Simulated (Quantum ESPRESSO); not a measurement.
# GaAs (F-43m): modes at Γ and the response to a field, part 2 of 2

Which modes does GaAs (F-43m) have at the zone centre?

Quantum ESPRESSO 7.5; DFT LDA, scalar-relativistic, plane waves, GBRV ultrasoft pseudopotentials.

So far. Step 2 (A probe with smearing): A gap of 0.29 eV on this mesh is too small to trust, so smearing is kept; the start stands at -2.2 GPa. Step 4 (Ground state): The cell stands at -0.031 GPa, close enough for phonons. The relaxed cell has a = 5.610 Å (conventional setting).

### Step 6. Linear response at Γ

At q = 0 one unit cell holds all displacements; symmetry groups them into irreducible representations that are solved one by one. The response to a field gives ε∞ and the Born charges, which polar modes need.

The input, ph.in:

```
phonons
 &inputph
    prefix='x',
    outdir='./tmp',
    fildyn='g.dyn',
    tr2_ph=1.0d-18,
    epsil=.true.,
 /
0.000000000000 0.000000000000 0.000000000000
```

Launch:

```sh
$ OMP_NUM_THREADS=1 mpirun -n 4 ph.x -nk 4 -in ph.in > ph.out
```

The log of the run:

```text
[banners, grids, parts of the stress and lines that vanish by symmetry left out]
[banner, memory and clock lines left out]
Program PHONON v.7.5

     ./tmp/x.save/

     IMPORTANT: XC functional enforced from input :
     Exchange-correlation= PZ
                           (   1   1   0   0   0   0   0)
     Any further DFT definition will be discarded
     Please, verify this is what you really want

     G-vector sticks info

     Reading collected, re-writing distributed wavefunctions in ./tmp/

     Number and degeneracy of irreps per q-point
       N         xq(1)         xq(2)         xq(3)   N irreps
       1   0.000000000   0.000000000   0.000000000       2
        3   3

     Calculation of q =    0.0000000   0.0000000   0.0000000

     phonons

     bravais-lattice index     =            2
     lattice parameter (alat)  =      10.6006  a.u.
     unit-cell volume          =     297.8081 (a.u.)^3
     number of atoms/cell      =            2
     number of atomic types    =            2
     kinetic-energy cut-off    =      50.0000  Ry
     charge density cut-off    =     400.0000  Ry
     convergence threshold     =      1.0E-18
     beta                      =       0.7000
     number of iterations used =            4
     Exchange-correlation= PZ
                           (   1   1   0   0   0   0   0)

     celldm(1)=   10.60064  celldm(2)=    0.00000  celldm(3)=    0.00000
     celldm(4)=    0.00000  celldm(5)=    0.00000  celldm(6)=    0.00000

     crystal axes: (cart. coord. in units of alat)
               a(1) = ( -0.5000  0.0000  0.5000 )
               a(2) = (  0.0000  0.5000  0.5000 )
               a(3) = ( -0.5000  0.5000  0.0000 )

     reciprocal axes: (cart. coord. in units 2 pi/alat)
               b(1) = ( -1.0000 -1.0000  1.0000 )
               b(2) = (  1.0000  1.0000  1.0000 )
               b(3) = ( -1.0000  1.0000 -1.0000 )

     Atoms inside the unit cell:

     Cartesian axes

     site n.  atom      mass           positions (alat units)
        1  Ga     69.7230   tau(    1) = (    0.00000    0.00000    0.00000  )
        2  As     74.9216   tau(    2) = (   -0.25000    0.25000    0.25000  )

     Computing dynamical matrix for
                    q = (   0.0000000   0.0000000   0.0000000 )

     25 Sym.Ops. (with q -> -q+G )

     G cutoff = 1138.5827  (  39957 G-vectors)     FFT grid: ( 48, 48, 48)
     G cutoff =  569.2914  (  14211 G-vectors)  smooth grid: ( 36, 36, 36)
     number of k points=    47
                       cart. coord. in units 2pi/alat
        k(    1) = (   0.0000000   0.0000000   0.0000000), wk =   0.0020000
        k(    2) = (  -0.1000000   0.1000000  -0.1000000), wk =   0.0160000
        k(    3) = (  -0.2000000   0.2000000  -0.2000000), wk =   0.0160000
        [... further k-points left out ...]

     PseudoPot. # 1 for Ga read from file:
     ./pseudo/Ga.upf
     Pseudo is Ultrasoft + core correction, Zval = 19.0
     Using radial grid of  871 points,  6 beta functions with:
                l(1) =   0
                l(2) =   0
                l(3) =   1
                l(4) =   1
                l(5) =   2
                l(6) =   2
     Q(r) pseudized with  8 coefficients,  rinner =    1.250   1.250   1.250
                                                       1.250   1.250

     PseudoPot. # 2 for As read from file:
     ./pseudo/As.upf
     Pseudo is Ultrasoft + core correction, Zval =  5.0
     Using radial grid of  875 points,  6 beta functions with:
                l(1) =   0
                l(2) =   0
                l(3) =   1
                l(4) =   1
                l(5) =   2
                l(6) =   2
     Q(r) pseudized with  8 coefficients,  rinner =    1.300   1.300   1.300
                                                       1.300   1.300

     Mode symmetry, T_d (-43m)  point group:

     Electric field:
     Dielectric constant
     Born effective charges as d Force / d E

     Atomic displacements:
     There are    2 irreducible representations

     Representation     1      3 modes -  To be done

     Representation     2      3 modes -  To be done

     Alpha used in Ewald sum =   2.8000

     Electric Fields Calculation

      iter #   1   av.it.:   8.6
      thresh= 1.000E-02 alpha_mix =  0.700 |ddv_scf|^2 =  4.752E-08

      iter #   2   av.it.:  20.7
      thresh= 2.180E-05 alpha_mix =  0.700 |ddv_scf|^2 =  1.735E-09

      iter #   3   av.it.:  19.8
      thresh= 4.165E-06 alpha_mix =  0.700 |ddv_scf|^2 =  4.773E-11

      iter #   4   av.it.:  21.1
      thresh= 6.909E-07 alpha_mix =  0.700 |ddv_scf|^2 =  6.418E-13

      iter #   5   av.it.:  20.4
      thresh= 8.012E-08 alpha_mix =  0.700 |ddv_scf|^2 =  1.816E-15

      iter #   6   av.it.:  21.0
      thresh= 4.261E-09 alpha_mix =  0.700 |ddv_scf|^2 =  6.425E-17

      iter #   7   av.it.:  21.3
      thresh= 8.016E-10 alpha_mix =  0.700 |ddv_scf|^2 =  2.648E-18

      iter #   8   av.it.:  22.0
      thresh= 1.627E-10 alpha_mix =  0.700 |ddv_scf|^2 =  1.339E-20

     End of electric fields calculation

          Dielectric constant in cartesian axis

          (      23.292261422       0.000000000      -0.000000000 )
          (      -0.000000000      23.292261422      -0.000000000 )
          (      -0.000000000      -0.000000000      23.292261422 )

          Effective charges (d Force / dE) in cartesian axis without acoustic sum rule applied (asr)

           atom    1  Ga    Mean Z*:        2.07016
      Ex  (        2.07016       -0.00000        0.00000 )
      Ey  (       -0.00000        2.07016       -0.00000 )
      Ez  (        0.00000       -0.00000        2.07016 )
           atom    2  As    Mean Z*:       -2.19432
      Ex  (       -2.19432       -0.00000        0.00000 )
      Ey  (       -0.00000       -2.19432        0.00000 )
      Ez  (        0.00000        0.00000       -2.19432 )

          Effective charges Sum: Mean:       -0.12416
             -0.12416       -0.00000        0.00000
             -0.00000       -0.12416        0.00000
              0.00000       -0.00000       -0.12416

          Effective charges (d Force / dE) in cartesian axis with asr applied:
           atom    1  Ga    Mean Z*:        2.13224
      E*x (        2.13224       -0.00000        0.00000 )
      E*y (       -0.00000        2.13224       -0.00000 )
      E*z (       -0.00000       -0.00000        2.13224 )
           atom    2  As    Mean Z*:       -2.13224
      E*x (       -2.13224        0.00000       -0.00000 )
      E*y (        0.00000       -2.13224        0.00000 )
      E*z (        0.00000        0.00000       -2.13224 )

     Representation #   1 modes #   1   2   3

     Self-consistent Calculation

      iter #   1   av.it.:   7.5
      thresh= 1.000E-02 alpha_mix =  0.700 |ddv_scf|^2 =  2.623E-08

      iter #   2   av.it.:  20.7
      thresh= 1.619E-05 alpha_mix =  0.700 |ddv_scf|^2 =  1.355E-09

      iter #   3   av.it.:  20.3
      thresh= 3.681E-06 alpha_mix =  0.700 |ddv_scf|^2 =  4.229E-11

      iter #   4   av.it.:  20.2
      thresh= 6.503E-07 alpha_mix =  0.700 |ddv_scf|^2 =  5.174E-13

      iter #   5   av.it.:  21.6
      thresh= 7.193E-08 alpha_mix =  0.700 |ddv_scf|^2 =  3.410E-15

      iter #   6   av.it.:  21.5
      thresh= 5.839E-09 alpha_mix =  0.700 |ddv_scf|^2 =  1.134E-16

[...]
End of self-consistent calculation

     Convergence has been achieved

     Representation #   2 modes #   4   5   6

     Self-consistent Calculation

[...]
iter #   3   av.it.:  21.9
      thresh= 3.317E-05 alpha_mix =  0.700 |ddv_scf|^2 =  2.234E-09

      iter #   4   av.it.:  22.2
      thresh= 4.727E-06 alpha_mix =  0.700 |ddv_scf|^2 =  6.397E-12

      iter #   5   av.it.:  21.5
      thresh= 2.529E-07 alpha_mix =  0.700 |ddv_scf|^2 =  1.550E-13

      iter #   6   av.it.:  21.4
      thresh= 3.937E-08 alpha_mix =  0.700 |ddv_scf|^2 =  8.302E-15

      iter #   7   av.it.:  21.7
      thresh= 9.111E-09 alpha_mix =  0.700 |ddv_scf|^2 =  2.864E-16

      iter #   8   av.it.:  21.8
      thresh= 1.692E-09 alpha_mix =  0.700 |ddv_scf|^2 =  2.337E-18

      iter #   9   av.it.:  22.7
      thresh= 1.529E-10 alpha_mix =  0.700 |ddv_scf|^2 =  2.155E-20

     End of self-consistent calculation

     Convergence has been achieved

     Number of q in the star =    1
     List of q in the star:
          1   0.000000000   0.000000000   0.000000000

          Dielectric constant in cartesian axis

          (      23.292261422       0.000000000      -0.000000000 )
          (      -0.000000000      23.292261422      -0.000000000 )
          (      -0.000000000      -0.000000000      23.292261422 )

          Effective charges (d Force / dE) in cartesian axis without acoustic sum rule applied (asr)

           atom    1  Ga    Mean Z*:        2.07016
      Ex  (        2.07016       -0.00000        0.00000 )
      Ey  (       -0.00000        2.07016       -0.00000 )
      Ez  (        0.00000       -0.00000        2.07016 )
           atom    2  As    Mean Z*:       -2.19432
      Ex  (       -2.19432       -0.00000        0.00000 )
      Ey  (       -0.00000       -2.19432        0.00000 )
      Ez  (        0.00000        0.00000       -2.19432 )

          Effective charges Sum: Mean:       -0.12416
             -0.12416       -0.00000        0.00000
             -0.00000       -0.12416        0.00000
              0.00000       -0.00000       -0.12416

          Effective charges (d Force / dE) in cartesian axis with asr applied:
           atom    1  Ga    Mean Z*:        2.13224
      E*x (        2.13224       -0.00000        0.00000 )
      E*y (       -0.00000        2.13224       -0.00000 )
      E*z (       -0.00000       -0.00000        2.13224 )
           atom    2  As    Mean Z*:       -2.13224
      E*x (       -2.13224        0.00000       -0.00000 )
      E*y (        0.00000       -2.13224        0.00000 )
      E*z (        0.00000        0.00000       -2.13224 )

     Diagonalizing the dynamical matrix

     q = (    0.000000000   0.000000000   0.000000000 )

 **************************************************************************
     freq (    1) =      -0.219684 [THz] =      -7.327885 [cm-1]
     freq (    2) =      -0.219684 [THz] =      -7.327885 [cm-1]
     freq (    3) =      -0.219684 [THz] =      -7.327885 [cm-1]
     freq (    4) =       8.091319 [THz] =     269.897362 [cm-1]
     freq (    5) =       8.091319 [THz] =     269.897362 [cm-1]
     freq (    6) =       8.091319 [THz] =     269.897362 [cm-1]
 **************************************************************************

     Mode symmetry, T_d (-43m)  point group:

     freq (   1-   3) =         -7.3  [cm-1]   --> T_2  G_15 P_4   I+R
     freq (   4-   6) =        269.9  [cm-1]   --> T_2  G_15 P_4   I+R
```

Run time: 4.7 min. Hardware: 4 MPI ranks of Arm Neoverse V1, shared host.

Read from the output:

```
miss of the charge sum rule                                       : 0.1242 e
largest acoustic frequency at the zone centre before the sum rule : -7.33 cm⁻¹
highest optical zone-centre mode (no LO-TO term)                  : 269.9 cm⁻¹
lowest optical zone-centre mode                                   : 269.9 cm⁻¹
mean high-frequency dielectric constant                           : 23.29
largest Born charge in size (third of the trace)                  : 2.194 e
```

Born charge (rows field, columns displacement), before the sum rule (e), principal values of the symmetric part by kind of site:

| atom | atoms with these values | low | middle | high | mean |
| --- | --- | --- | --- | --- | --- |
| Ga1 | 1 | 2.07 | 2.07 | 2.07 | 2.07 |
| As2 | 1 | -2.19 | -2.19 | -2.19 | -2.19 |

In full for Ga1:

```
2.07 0.00 0.00
0.00 2.07 0.00
0.00 0.00 2.07
```

High-frequency dielectric tensor:

```
23.29  0.00  0.00
 0.00 23.29  0.00
 0.00  0.00 23.29
```

The acoustic modes at Γ come out as far as 7.3 cm⁻¹ from zero, where they should vanish, a small numerical error; the Born charges miss their sum rule by 0.12 e, too much: mesh or cutoff is short for the field response.

### Step 7. Modes with the sum rule

A rigid shift of the crystal must cost nothing, but grids and finite bases break this; the acoustic sum rule is imposed before the matrix is diagonalised again. With Born charges the intensities follow, and the static dielectric tensor.

The input, dynmat.in:

```
 &input
    fildyn='g.dyn',
    asr='simple',
    fileig='dynmat.eig',
    lperm=.true.,
 /
```

Launch:

```sh
$ dynmat.x -in dynmat.in > dynmat.out
```

The log of the run:

```text
[banner, memory and clock lines left out]
Program DYNMAT v.7.5

     Reading Dynamical Matrix from file g.dyn
     ...Force constants read
     ...epsilon and Z* read
     A direction for q was not specified:TO-LO splitting will be absent

     Polarizability (A^3 units)
     multiply by 0.118613 for Clausius-Mossotti correction
        78.286011   -0.000000   -0.000000
         0.000000   78.286011   -0.000000
        -0.000000   -0.000000   78.286011

     IR activities are in (D/A)^2/amu units

# mode   [cm-1]    [THz]      IR
    1     -0.00   -0.0000    0.0000
    2     -0.00   -0.0000    0.0000
    3     -0.00   -0.0000    0.0000
    4    270.00    8.0944    2.9044
    5    270.00    8.0944    2.9044
    6    270.00    8.0944    2.9044

Electronic dielectric permittivity tensor (relative, adimensional)
        23.292261   -0.000000   -0.000000
         0.000000   23.292261   -0.000000
        -0.000000   -0.000000   23.292261

 ... with zone-center polar mode contributions
        25.217785    0.000000    0.000000
         0.000000   25.217785    0.000000
         0.000000    0.000000   25.217785
```

Wall time 0.45 s (1 thread).

This step gave:

```
highest optical zone-centre mode (no LO-TO term) : 270 cm⁻¹
lowest optical zone-centre mode                  : 270 cm⁻¹
mean static dielectric constant                  : 25.22
```

Unit eigenvectors of the mass-weighted matrix after the sum rule; no LO-TO term. Modes at Γ, with each element's share of the kinetic energy:

| mode | frequency (cm⁻¹) | symmetry | Ga % | As % |
| --- | --- | --- | --- | --- |
| 1 | 0.0 | acoustic | 48 | 52 |
| 2 | 0.0 | acoustic | 48 | 52 |
| 3 | 0.0 | acoustic | 48 | 52 |
| 4 | 270.0 | T2 | 52 | 48 |
| 5 | 270.0 | T2 | 52 | 48 |
| 6 | 270.0 | T2 | 52 | 48 |

Displacements in mode 5 (270.0 cm⁻¹), the largest set to 1:
```
Ga1  0.00  0.00  1.00
As2  0.00  0.00 -0.93
```

Degenerate modes summed, no LO-TO term. Infrared lines, with heights relative to the strongest:

| position (cm⁻¹) | lines merged | label | IR intensity, relative |
| --- | --- | --- | --- |
| 270 | 3 | T2 | 100 |

Static dielectric tensor (ions relaxed, fixed cell):

```
25.22  0.00  0.00
 0.00 25.22  0.00
 0.00  0.00 25.22
```

The rule moves no optical mode by more than 0.2 cm⁻¹.

### Step 8. Modes along a direction of q (1 0 0)

A longitudinal polar mode sets up a macroscopic field that stiffens it; the term hangs on the direction from which q goes to zero.

The input, dynmat.in:

```
 &input
    fildyn='g.dyn',
    asr='simple',
    fileig='dynmat.eig',
    q(1)=1.0,
    q(2)=0.0,
    q(3)=0.0,
 /
```

Launch:

```sh
$ dynmat.x -in dynmat.in > dynmat.out
```

The log of the run:

```text
[banner, memory and clock lines left out]
Program DYNMAT v.7.5

     Reading Dynamical Matrix from file g.dyn
     ...Force constants read
     ...epsilon and Z* read

     Polarizability (A^3 units)
     multiply by 0.118613 for Clausius-Mossotti correction
        78.286011   -0.000000   -0.000000
         0.000000   78.286011   -0.000000
        -0.000000   -0.000000   78.286011

     IR activities are in (D/A)^2/amu units

# mode   [cm-1]    [THz]      IR
    1     -0.00   -0.0000    0.0000
    2     -0.00   -0.0000    0.0000
    3      0.00    0.0000    0.0000
    4    270.00    8.0944    2.9044
    5    270.00    8.0944    2.9044
    6    280.94    8.4223    2.9044
```

The job ended after 0.45 s (1 thread).

This step gave:

| Property | Result |
| --- | --- |
| highest mode moved by the LO-TO term | 280.9 cm⁻¹ |

Zone-centre frequencies as printed; negative means imaginary. Modes:

| mode | frequency (cm⁻¹) |
| --- | --- |
| 1 | 0 |
| 2 | 0 |
| 3 | 0 |
| 4 | 270 |
| 5 | 270 |
| 6 | 280.9 |

The field moves one mode, from 270 to 281 cm⁻¹; the others stay.

### Step 9. What came out

```json
{
  "space group after relaxation": "F-43m",
  "volume per atom": "22.1 Å³",
  "gap on the k-mesh": "0.466 eV",
  "highest optical zone-centre mode (no LO-TO term)": "270 cm⁻¹",
  "highest mode moved by the LO-TO term (probably not converged in the k mesh)": "280.9 cm⁻¹",
  "mean high-frequency dielectric constant (probably not converged in the k mesh)": "23.3",
  "largest Born charge in size (third of the trace) (probably not converged in the k mesh)": "2.19 e",
  "mean static dielectric constant (probably not converged in the k mesh)": "25.2",
  "imaginary optical modes at the zone centre (no q mesh in this session)": "none"
}
```

At the LDA level the optical modes of GaAs (F-43m) at the zone centre (no LO-TO term) lie at 270 cm⁻¹. Along the directions run, the highest mode that the macroscopic field moves lies at 281 cm⁻¹. Lattice motion raises the mean dielectric constant from 23.29 to 25.22. The Born charges miss their sum rule by 0.12 e, a sign that the k mesh or the cutoff is short for the field response. ε∞, the Born charges and what follows from them are probably not converged in the k mesh. The Lyddane-Sachs-Teller relation holds: (ωLO/ωTO)² is 1.08 and ε₀/ε∞ is 1.08. These are harmonic frequencies at zero temperature: anharmonic shifts and linewidths and thermal expansion are left out.

[Host names and launcher messages were left out of these logs when they were recorded.]

[Logs are printed without paths, hosts, clocks, repeated set-up lines and the standing remarks that a program may print on its own settings, such as how far it seeks lower states.]

[Hosts, paths, dates, database ids (printed as entryN), source tags and the programs' standing remarks are cut or masked in the printed files.]
